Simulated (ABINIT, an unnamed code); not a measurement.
Two runs on VBiO4 (Clinobisvanite).

```cif
data_structure
_symmetry_space_group_name_H-M 'P 1'
_symmetry_Int_Tables_number 1
_cell_length_a 6.8802
_cell_length_b 6.8802
_cell_length_c 5.0898
_cell_angle_alpha 111.552
_cell_angle_beta 111.552
_cell_angle_gamma 116.438
_cell_volume 154.60
loop_
_atom_site_label
_atom_site_type_symbol
_atom_site_fract_x
_atom_site_fract_y
_atom_site_fract_z
_atom_site_occupancy
V1 V 0.87000 0.13000 0.75000 1
V2 V 0.13000 0.87000 0.25000 1
Bi3 Bi 0.36650 0.63350 0.75000 1
Bi4 Bi 0.63350 0.36650 0.25000 1
O5 O 0.93830 0.35470 0.63880 1
O6 O 0.64530 0.06170 0.86120 1
O7 O 0.06170 0.64530 0.36120 1
O8 O 0.35470 0.93830 0.13880 1
O9 O 0.81130 0.70990 0.87960 1
O10 O 0.29010 0.18870 0.62040 1
O11 O 0.18870 0.29010 0.12040 1
O12 O 0.70990 0.81130 0.37960 1
```

The cell and positions come from the Crystallography Open Database and are kept as given unless a step says otherwise. Spin-orbit coupling is left out unless a run names it.

The first (ABINIT, G0W0 on LDA, norm-conserving files, 2×2×4 mesh, 162 bands, screening to 114.3 eV, Godby-Needs plasmon pole) moved the gap on the mesh from 2.32 eV to 3.68 eV.

Q: What gap does the second give (ABINIT, G0W0 on LDA, norm-conserving files, 2×2×4 mesh, 311 bands, screening to 176.9 eV, Godby-Needs plasmon pole)?

3.70 eV, that is +0.02 eV from the first. More bands and a higher cutoff deepen the correlation part, unequally for the two edges.

A denser mesh or path gives a starting gap of 2.22 eV: the GW mesh misses a band edge, so its gaps are not the fundamental one.

The 2×2×4 mesh is coarse for this cell, which bears on the long-range parts of exchange and screening.

Wall times in the study that this comes from, which may hold more runs than are used here (ABINIT, LDA, VBiO4, 12 atoms, cutoff 42 Ha), all on 16 MPI ranks of Arm Neoverse N1, shared host:

| run | k-mesh | bands | screening cutoff | frequencies | wall time |
| --- | --- | --- | --- | --- | --- |
| SCF | 4×4×6 | – | – | – | 9 min |
| states at fixed density | 2×2×4 | 341 | – | – | 10 min |
| screening | 2×2×4 | 162 | 4.2 Ha | plasmon pole | 4.6 min |
| G0W0 self-energy | 2×2×4 | 162 | 4.2 Ha | plasmon pole | 44 s |
| screening | 2×2×4 | 311 | 6.5 Ha | plasmon pole | 19 min |
| G0W0 self-energy | 2×2×4 | 311 | 6.5 Ha | plasmon pole | 4.7 min |

Each time is that of one step. Some steps read the files of earlier runs, which need not all be listed here.

[Paths, hosts, dates, memory and timing lines, banners, echoed tables and standing remarks are left out of the program output.]

[Logs are printed without paths, hosts, clocks, repeated set-up lines and the standing remarks that a program may print on its own settings, such as how far it seeks lower states.]

[Runs of the session that timed out or met a known fault of the program may be left out.]

[Hosts, paths, dates, database ids (printed as entryN), source tags and the programs' standing remarks are cut or masked in the printed files.]

[G0W0 gaps are taken among the corrected bands and points alone; a level outside them can change the order at an edge.]

[Where the unnamed code stands beside ABINIT at settings called matched, ABINIT's density can come from a denser mesh and the files from another edition; pairs whose starting gaps differed by over 0.03 eV were left out, so agreement reads better than it is.]
